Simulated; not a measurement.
```json
{"subject": "HfS2 (P-3m1): phonons and vibrational spectra", "lattice_ang": [[3.5932, -0.0, 0.0], [-1.7966, 3.1118, 0.0], [0.0, 0.0, 5.9468]], "atoms": [["Hf", 1.0, 1.0, 0.0], ["S", 0.6667, 0.3333, 0.7563], ["S", 0.3333, 0.6667, 0.2437]], "method": "DFT PBEsol, scalar-relativistic, plane waves, PAW; PAW set soft_1", "program": "unnamed code", "settings_of_one_run": "cutoff 420 eV, 9×9×4 k-mesh, fixed occupations, PAW set soft 1", "cost": "3 runs, 2.3 min in all on 4 threads of Arm Neoverse V1, shared host (the runs of this entry)", "notes": "The program’s warnings: field response mesh resolution. With the field response the log warns that the k mesh is coarse for the force constants too, so the frequencies may not be converged. Spin-orbit coupling is left out, which can matter for the heavy elements here. The PAW files were made for PBE and serve the other functionals too. These are harmonic frequencies at zero temperature: anharmonic shifts, linewidths and thermal expansion are left out.", "results": {"space_group_after_relaxation_within_0p01_a": "P-3m1", "volume_per_atom": "22.2 Å³", "gap_on_the_k_mesh": "0.962 eV", "highest_optical_mode_at_the_zone_centre_no_lo_to_term": "323 cm⁻¹", "top_of_the_zone_centre_spectrum_with_the_field": "323 cm⁻¹", "lowest_optical_zone_centre_mode": "150 cm⁻¹", "mean_high_frequency_dielectric_constant": "9.02", "mean_static_dielectric_constant": "30.7", "largest_born_charge_third_of_the_trace": "5.15 e", "imaginary_modes_at_gamma_the_only_wavevector_solved": "none"}}
```

[Logs are printed without paths, hosts, clocks, repeated set-up lines and the standing remarks that a program may print on its own settings, such as how far it seeks lower states.]

[Hosts, paths, dates, database ids (printed as entryN), source tags and the programs' standing remarks are cut or masked in the printed files.]
